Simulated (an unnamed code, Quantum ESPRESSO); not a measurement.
# Angle-resolved view of bilayer T-MoS2, part 2 of 6

Aim: the bands that angle-resolved photoemission would see on bilayer T-MoS2, and the vacuum level.

The unnamed code and Quantum ESPRESSO 7.5; DFT, PBEsol, plane-wave PAW, default files, scalar-relativistic (the session's first sound run).

So far: The starting structure; Relaxation.

**3. Bands by layer**

This is the main run. States are solved along the surface zone's path and weighed by where they lie along the normal, since photoemission sees the top layers.

input.yaml reads:

```yaml
crystal:
  lattice:
    - [3.0804060963, 0.0, 0.0]
    - [-1.5402030481, 2.6677099333, 0.0]
    - [0.0, 0.0, 24.172495]
  atoms:
    - { symbol: S, position: [0.0, 0.0, 0.6861833346] }
    - { symbol: Mo, position: [0.3333333333, 0.6666666667, 0.6195766277] }
    - { symbol: S, position: [0.6666666667, 0.3333333333, 0.552658134] }
    - { symbol: S, position: [0.3333333333, 0.6666666667, 0.447341866] }
    - { symbol: Mo, position: [0.6666666667, 0.3333333333, 0.3804233723] }
    - { symbol: S, position: [0.0, 0.0, 0.3138166654] }
kpoints:
  mp_grid: { grid: [12, 12, 1] }
scf:
  occupations: { method: fermi_dirac, width: 0.02 }
  n_extra_bands: 8
hamiltonian:
  xc: pbesol
  pseudopotentials: { kind: paw }
output:
  forces: true
  write_potential: true
  volumetric_format: []
  efg: { contact_densities: true }
  dos:
    projected: true
    de: 0.05
    e_range: [-30, 12]
    method: { smearing: { sigma: 0.12, scheme: gaussian } }
  eigenstates:
    kpoints:
      - [0.33333333, 0.33333333, 0.0]
      - [0.31666667, 0.31666667, 0.0]
      - [0.3, 0.3, 0.0]
      - [0.28333333, 0.28333333, 0.0]
      - [0.26666667, 0.26666667, 0.0]
      - [0.25, 0.25, 0.0]
      # [... 40 more points ...]
      - [0.36666667, 0.26666667, 0.0]
      - [0.35, 0.3, 0.0]
    e_range: [-8.0, 6.0]
    unfold:
      supercell_matrix: [[1, 0, 0], [0, 1, 0], [0, 0, 1]]
      layers:
        axis: 3
        edges: [0.14834, 0.413882, 0.413982, 0.586017, 0.586117, 0.85166]
```

The run is started by

```sh
$ dft run input.yaml --threads 8 --pin off --max-ram 14336MiB --backend cpu --events-out ev --progress --plain --runs-dir out
```

Numbers of over 12 decimals in the logs are rounded to 6 here.

The program printed:

```text
[...]
Mo: output.efg is read without spin–orbit coupling, which moves field gradients at and beside such atoms by some per cent and up to a factor of two; PAW files take it under magnetization.noncollinear and magnetization.spin_orbit
[...]
Crystal: 6 atoms, lattice volume = 198.641 Å³
Basis set: ecut = 420 eV, 3861 PW (Γ), exchange–correlation on 48×48×324 points (8 copies of the dense FFT grid, shifted against one another)
Bands: 34, of which v1, the nominal top of the filled ones, is band 26 counted from 1 (25 counted from 0)
Symmetry: 12 space group operations
[...]
k-points: 19 of 144
[...]
SCF iter   1: F=—  HF=-13338.617621 eV  |F-HF|=—  |Δ(HF+E_count)|=         —  Δρ=4.47e-3  dr2=6.72e-2  ethr=1.77e-3  ⟨swp⟩=10.8  Hψ=3816  notcnv=0
[...]
SCF iter   7: F=-13338.608880 eV  HF=-13338.608880 eV  |F-HF|=5.85e-9  |Δ(HF+E_count)|=   1.46e-7  Δρ=1.98e-6  dr2=2.49e-8  ethr=1.92e-10  ⟨swp⟩=17.1  Hψ=5845  notcnv=0
SCF 1 converged in 7 iterations: F = -13338.608880 eV  dr2 = 2.49e-8
[...]
NSCF: frozen V_eff on 48 k-points
[...]
SCF converged after 7 iterations
Free energy (F): -13338.608880 eV
[...]
Internal energy: -13338.603793 eV  (E = F + TS)
E sigma→0 (E₀):  -13338.606336 eV
Entropy (-TS):   -0.005087 eV (-0.848 meV/atom)
Fermi energy:    3.556674 eV
[...]
--- Forces (eV/Å), atoms counted from 1 ---
  atom   1  S      0.00000000     0.00000000     0.08355512
  atom   2  Mo     0.00000000     0.00000000     0.11157292
  atom   3  S     -0.00000000    -0.00000000     0.02022400
  atom   4  S      0.00000000     0.00000000    -0.02022400
  atom   5  Mo    -0.00000000    -0.00000000    -0.11157292
  atom   6  S      0.00000000    -0.00000000    -0.08355512
  max |Σ_I F_I| component: 8.10e-18 eV/Å
--- PAW observables at the nuclei: V_zz in 10²¹ V/m², potentials from the cell's mean, atoms counted from 1 ---
  atom   1  S  V_zz =    -6.249390   η = 0.0000   by run symmetry: allowed
            electrostatic potential = -1628.417153 V   contact ρ = 19704.827829 e/Å³
  atom   2  Mo V_zz =    -8.768138   η = 0.0000   by run symmetry: allowed
            electrostatic potential = -6343.209260 V   contact ρ = 594304.914554 e/Å³
  atom   3  S  V_zz =    -3.726173   η = 0.0000   by run symmetry: allowed
            electrostatic potential = -1628.339209 V   contact ρ = 19705.745250 e/Å³
  atom   4  S  V_zz =    -3.726173   η = 0.0000   by run symmetry: allowed
            electrostatic potential = -1628.339209 V   contact ρ = 19705.745250 e/Å³
  atom   5  Mo V_zz =    -8.768138   η = 0.0000   by run symmetry: allowed
            electrostatic potential = -6343.209260 V   contact ρ = 594304.914554 e/Å³
  atom   6  S  V_zz =    -6.249390   η = 0.0000   by run symmetry: allowed
            electrostatic potential = -1628.417153 V   contact ρ = 19704.827829 e/Å³
--- Band table (eV; the first three rows and the last of 19) ---
  k-point 0: bands = [... 22 lower, 2.7851, 2.8059, 2.8059, 3.2661, 3.6378, 3.6378, 3.8009, 3.8009, ... 4 higher]
  k-point 1: bands = [... 22 lower, 2.3328, 2.3897, 2.4559, 3.0119, 3.8381, 3.9731, 4.0345, 4.1338, ... 4 higher]
  k-point 2: bands = [... 22 lower, 1.9094, 2.0030, 2.1699, 2.6462, 3.8727, 4.2922, 4.3338, 4.5321, ... 4 higher]
  k-point 18: bands = [... 22 lower, 0.1518, 0.1518, 3.5644, 3.9981, 3.9981, 4.3073, 4.8345, 4.8345, ... 4 higher]
```

Wall time 3.4 s (8 threads of Intel Xeon at 2.60GHz (Ice Lake), shared host); peak memory 0.84 GiB; 21 s of CPU time.

The column dr2 measures how far the density is from self-consistency, as an energy; F and HF (Harris–Foulkes) agree once it is small.

This step gave:

```
free energy                                    : -13338.6089 eV
energy at zero smearing                        : -13338.6063 eV
zero of energy                                 : Fermi level
share of occupied states in no projected shell : 0.0114 of the occupied states in the window
DOS at the Fermi level                         : 2.046 states/eV/cell
```

A(k,E), total over k along the path and E. Zero: Fermi level.

Ten even steps from '0' (0.1 eV⁻¹) to '9' (6.3 eV⁻¹), each cell a mean:
```
222100147762125544321000222343
013443331000000232100011123210
014566200000000000001355454200
441001320000000001247754455454
310000134310001466653000001443
665322235798578633210000000036
334653221014741100000000000133
001234322235753200000000002310
000001233259686332001122232000
000000024673236777765433210000
000002443541013545444432100000
000122116312221333432245642100
123222575331012341134433453221
544446434557985566544311124445
566664241124443103124444544445
535643532221012223421222235655
135324422200000222432233333431
553346543100000024452233323356
964552210221112210134233333359
134310112101110022223300000341
000000000122122200000331234200
000000000000100000000023320000
```
Columns: k along the path (Å⁻¹) from 0 to 3.22; rows upwards: E (eV) from -7.7 to 3.12.

A(k,E), top over k along the path and E. Zero: Fermi level.

Ten even steps from '0' (0.02 eV⁻¹) to '9' (2.39 eV⁻¹), each cell a mean:
```
322100147752124444321000222343
013543321000000222100012223210
015576200000000000001355555310
541002430000000001258865666555
310000134310001466663100001444
676322235676357533210000000036
234653220013531100000000000132
001235322224852100000000002310
000001333259697321000111232000
000000014673336777654322210000
000001332541113434444332100000
000112115312221222321245531000
012121464321112331123333353211
333435434558985565443211014343
676664231123343102123444433456
434543421221012222421222235644
123113322200000222342233332220
442246554100000035442222222234
854541110221112210123222222347
022100011001110011113200000220
000000000121111100000221123100
000000000000000000000012210000
```
Columns: k along the path (Å⁻¹) from 0 to 3.22; rows upwards: E (eV) from -7.7 to 3.12.

A(k,E), middle over k along the path and E. Zero: Fermi level.

Ten even steps from '0' (0.02 eV⁻¹) to '9' (2.41 eV⁻¹), each cell a mean:
```
111000136652114433210000111121
001122221000000121000000011100
001122100000000000000111121000
110000110000000000112200001111
100000012310001344321000000111
232111124688688522100000000012
222332220014851000000000000122
000122111224443200000000001200
000000111134243221001122332000
000000013451114445554443310000
000002442420002423323322100000
000232114201110233521133443100
233221464221002231134334432332
643446323334543344333311023346
123342231012321003113333444321
423422421111001112311121113434
136434311100000111211112223541
663234111000000011242222223367
963453210000000000134233333349
245421122100000022224300001452
000000000121112200000331235200
000000000000000000000024320000
```
Columns: k along the path (Å⁻¹) from 0 to 3.22; rows upwards: E (eV) from -7.7 to 3.12.

Peaks of A(k,E) at the labelled points: for each region the eleven nearest the zero at most, each over 6 % of that point's highest, and the highest may be left out; weight and spread sum the levels within three half widths or 0.3 eV, so near peaks share levels. Peaks of the spectral function, the first 40 of 81 rows:

```
point  weight on  E (eV)  A (1/eV)  weight near the peak  rms spread of levels (eV)
    K      total   -5.84     10.79                     5                      0.094
    K      total   -4.52     6.651                     2                          0
    K      total   -3.92     6.826                     2                          0
    K      total    -3.4     6.673                     2                          0
    K      total    0.02     3.603                     1                          0
    K      total    0.44     6.944                     2                          0
    K      total    0.74     4.092                     3                      0.146
    K      total    1.28     6.621                     2                          0
    K      total     3.1     3.958                     3                      0.136
    K        top   -5.88     3.662                 1.595                       0.08
    K        top   -4.52     2.142                 0.637                          0
    K        top   -3.92     3.274                  0.99                          0
    K        top    -3.4     1.518                 0.433                          0
    K        top    0.02     1.279                 0.345                          0
    K        top    0.44      2.97                 0.864                          0
    K        top    0.74     1.605                 1.246                      0.143
    K        top    1.28     2.896                 0.878                          0
    K        top     3.1     1.543                  1.16                      0.136
    K     middle   -5.82     3.567                 1.807                      0.104
    K     middle    -5.7     3.225                 1.807                      0.104
    K     middle   -4.52     2.364                 0.725                          0
    K     middle    -3.4     3.634                 1.133                          0
    K     middle       0     1.047                 0.309                          0
    K     middle    0.44     1.002                 0.271                          0
    K     middle    0.74     0.882                 0.507                      0.154
    K     middle    1.28     0.826                 0.242                          0
    K     middle     3.1      0.87                 0.678                      0.135
    Γ      total   -6.28     3.225                     1                          0
    Γ      total   -3.96     4.309                     1                          0
    Γ      total   -3.64     12.74                     4                      0.013
    Γ      total   -2.44     3.399                     1                          0
    Γ      total   -1.48     3.532                     1                          0
    Γ      total   -0.76     12.98                     4                       0.01
    Γ      total   -0.28     4.405                     1                          0
    Γ      total     0.1     8.622                     4                      0.082
    Γ      total    0.22     8.476                     4                      0.082
    Γ        top   -6.28     1.363                 0.424                          0
    Γ        top   -3.94     1.443                 1.109                      0.142
    Γ        top   -3.64     5.123                 1.618                      0.013
    Γ        top   -2.44     1.336                 0.393                          0
```

The DOS has structure finer than the step of the table below, so its rows give means over 1 eV, whole bins alone (the curve runs from -17.2 to 2.88 eV). Peaks (eV: height): total -13.3: 6.62, -5.6: 6.66, -3.6: 6.96, -2.8: 6.75; S 3p -5.6: 4.54, -4.3: 3.83, -3.6: 3.75, -2.8: 4.76; Mo 4d -3.5: 2.82, 0.7: 2.79, 1.4: 3.20, 2.0: 3.66; S 3s -13.3: 4.98, -12.6: 3.92; Mo 5p* -5.6: 0.151, -2.8: 0.181, 2.0: 0.180, 2.7: 0.389.

* holds the states left over by the projection beside any projected weight of its own. DOS against E, zero at the Fermi level; means over each step; values in states/eV/cell:

```csv
E (eV),total,S 3p,Mo 4d,S 3s,Mo 5p*,Mo 5s
-16,0.00916,8.4e-5,6.4e-5,0.00510,1.4e-5,0.00389
-15,0.680,0.0219,0.00885,0.405,0.00360,0.240
-14,2.51,0.111,0.215,1.90,0.0268,0.255
-13,4.54,0.133,0.600,3.63,0.0414,0.128
-12,0.256,0.00588,0.0113,0.232,0.00334,0.00166
-11,0,0,0,0,0,0
-10,0,0,0,0,0,0
-9,0,0,0,0,0,0
-8,0.0200,0.0125,0.00572,6.5e-5,1.5e-4,0.00153
-7,1.66,1.05,0.467,0.0380,0.0172,0.0970
-6,4.61,3.05,1.28,0.102,0.0810,0.0969
-5,3.99,2.33,1.33,0.169,0.0796,0.0779
-4,5.71,3.17,2.12,0.265,0.107,0.0595
-3,4.90,3.17,1.38,0.196,0.123,0.0338
-2,3.07,1.90,1.01,0.0750,0.0690,0.0107
-1,3.28,1.55,1.62,0.0287,0.0661,0.00902
0,2.32,1.10,1.13,0.0256,0.0451,0.0164
1,3.80,1.28,2.38,0.0254,0.0644,0.0379
2,3.39,0.748,2.42,0.0336,0.127,0.0600
```

This run's widths, added to any smearing of the DOS itself: Gaussian 0.1 eV, Lorentzian 0.05 eV plus 0.03 an eV of depth. Intensity against binding energy, zero at the Fermi level; values in % of the maximum within 13 eV:

```csv
binding energy (eV),21.2 eV,60 eV,1486.7 eV,5414.7 eV,5950 eV
-1.0,0.700,0.742,0.661,0.287,0.272
-0.5,1.17,1.18,1.05,0.422,0.396
0.0,19.7,16.8,15.8,5.08,4.63
0.5,49.1,42.7,39.5,12.9,11.8
1.0,67.6,60.9,54.1,17.5,15.9
1.5,51.5,49.9,41.4,13.5,12.3
2.0,36.5,39.1,30.7,11.0,10.2
2.5,61.1,68.5,53.6,20.9,19.6
3.0,61.6,71.5,54.9,22.0,20.7
3.5,95.2,94.6,82.0,31.0,28.9
4.0,83.9,85.5,73.3,28.5,26.7
4.5,73.5,79.9,65.8,27.0,25.4
5.0,63.0,67.2,55.7,22.4,21.0
5.5,63.4,70.1,53.6,19.9,18.5
6.0,55.5,62.1,47.4,18.0,16.9
6.5,44.1,47.0,38.1,15.0,14.1
7.0,23.1,25.0,20.4,8.49,8.05
7.5,7.44,8.22,6.82,3.00,2.85
8.0,2.06,2.55,2.32,1.26,1.22
8.5,1.15,1.67,1.67,1.08,1.06
9.0,0.783,1.38,1.53,1.13,1.11
9.5,0.579,1.31,1.60,1.31,1.30
10.0,0.450,1.41,1.87,1.65,1.64
10.5,0.362,1.70,2.41,2.25,2.25
11.0,0.299,2.35,3.49,3.39,3.38
11.5,-,3.88,5.99,5.95,5.95
12.0,-,9.12,14.4,14.6,14.6
12.5,-,39.5,63.2,64.7,64.7
13.0,-,64.9,103,102,102
13.5,-,68.0,107,107,107
14.0,-,37.1,59.4,61.4,61.6
14.5,-,18.2,30.3,32.7,32.9
15.0,-,10.0,17.3,19.3,19.5
15.5,-,4.50,7.78,8.57,8.64
16.0,-,2.07,3.40,3.60,3.62
16.5,-,1.30,2.08,2.15,2.16
17.0,-,0.929,1.46,1.49,1.49
```

Maxima picked by a test of local sharpness, so broad peaks and shoulders can be missing; peaks within 0.45 eV of a curve's cut are left out. Valence peaks, by row, the first 40 of 51 rows:

| photon energy (eV) | binding energy (eV) | height (% of the maximum within 13 eV) | main shell | its share (%) |
| --- | --- | --- | --- | --- |
| 21.2 | 6.25 | 53.14 | Mo 4d | 59.88 |
| 21.2 | 5.65 | 71.98 | Mo 4d | 58.84 |
| 21.2 | 5 | 63.28 | Mo 4d | 64.75 |
| 21.2 | 4.35 | 80.14 | Mo 4d | 65.06 |
| 21.2 | 3.6 | 100 | Mo 4d | 71.18 |
| 21.2 | 2.8 | 71.43 | Mo 4d | 53.09 |
| 21.2 | 2.5 | 61.9 | Mo 4d | 59.34 |
| 21.2 | 1.6 | 51.56 | Mo 4d | 70.09 |
| 21.2 | 1.2 | 74.88 | Mo 4d | 75.99 |
| 21.2 | 0.6 | 57.71 | Mo 4d | 80.94 |
| 21.2 | 0.05 | 27.18 | Mo 4d | 82.43 |
| 60 | 13.3 | 73.59 | S 3s | 80.24 |
| 60 | 5.65 | 80.96 | S 3p | 61.99 |
| 60 | 5 | 67.6 | S 3p | 53.96 |
| 60 | 4.35 | 88.64 | S 3p | 54.26 |
| 60 | 3.6 | 100 | Mo 4d | 47.72 |
| 60 | 2.8 | 86.43 | S 3p | 65.6 |
| 60 | 1.6 | 50.54 | S 3p | 50.84 |
| 60 | 1.2 | 68.67 | Mo 4d | 55.55 |
| 60 | 0.6 | 49.88 | Mo 4d | 62.78 |
| 60 | 0.1 | 23.28 | Mo 4d | 64 |
| 1487 | 13.3 | 115.7 | S 3s | 85.9 |
| 1487 | 6.25 | 45.52 | Mo 4d | 54.43 |
| 1487 | 5.65 | 60.58 | Mo 4d | 54.42 |
| 1487 | 4.95 | 56.02 | Mo 4d | 56.87 |
| 1487 | 4.35 | 71.78 | Mo 4d | 56.52 |
| 1487 | 3.6 | 86.75 | Mo 4d | 63.83 |
| 1487 | 2.8 | 63.28 | Mo 4d | 46.63 |
| 1487 | 2.5 | 54.34 | Mo 4d | 52.6 |
| 1487 | 1.6 | 41.39 | Mo 4d | 67.95 |
| 1487 | 1.2 | 59.42 | Mo 4d | 74.49 |
| 1487 | 0.6 | 46.45 | Mo 4d | 78.24 |
| 1487 | 0.1 | 21.7 | Mo 4d | 79.69 |
| 5415 | 13.3 | 114.2 | S 3s | 93.87 |
| 5415 | 6.25 | 17.38 | Mo 4d | 43.18 |
| 5415 | 5.7 | 22.24 | Mo 4d | 44.3 |
| 5415 | 4.35 | 29.46 | Mo 4d | 41.7 |
| 5415 | 3.6 | 33.28 | Mo 4d | 50.39 |
| 5415 | 2.8 | 25.22 | Mo 4d | 35.43 |
| 5415 | 1.2 | 18.84 | Mo 4d | 71.15 |

The planar mean, electrostatic potential oscillates, so the rows of the table below give means over windows of 1.94 Å about each position, cut where the curve ends. Its maxima inside the range that stand out by 2 % of the span (Å: eV): 8.2: -6.85, 10.1: -6.62, 12.1: 3.28, 14.0: -6.62, 16.0: -6.85. Its minima: 7.8: -9.25, 9.3: -20.6, 10.7: -9.27, 13.4: -9.27, 14.9: -20.6, 16.4: -9.25.

From the Fermi level. Planar mean, electrostatic potential against z; means over each step:

z (Å), planar mean, electrostatic potential (eV) and a bar from the least value:
```
     0.97        5.1 ##############################
     2.91        5.1 ##############################
     4.85        5.1 ##############################
     6.79       -1.3 ####################
     8.73      -13.4 
    10.67       -7.2 ##########
    12.61       -2.2 ##################
    14.55      -13.4 
    16.49       -6.9 ##########
    18.43        4.6 #############################
    20.37        5.1 ##############################
    22.31        5.1 ##############################
```

(Continued in part 3 of 6.)

[Logs are printed without paths, hosts, clocks, repeated set-up lines and the standing remarks that a program may print on its own settings, such as how far it seeks lower states.]

[Hosts, paths, dates, database ids (printed as entryN), source tags and the programs' standing remarks are cut or masked in the printed files.]

[Maps of the electrostatic potential energy from the unnamed code leave out the sawtooth potential of an applied field or a dipole correction, so their vacuum need not be flat; work functions include it.]
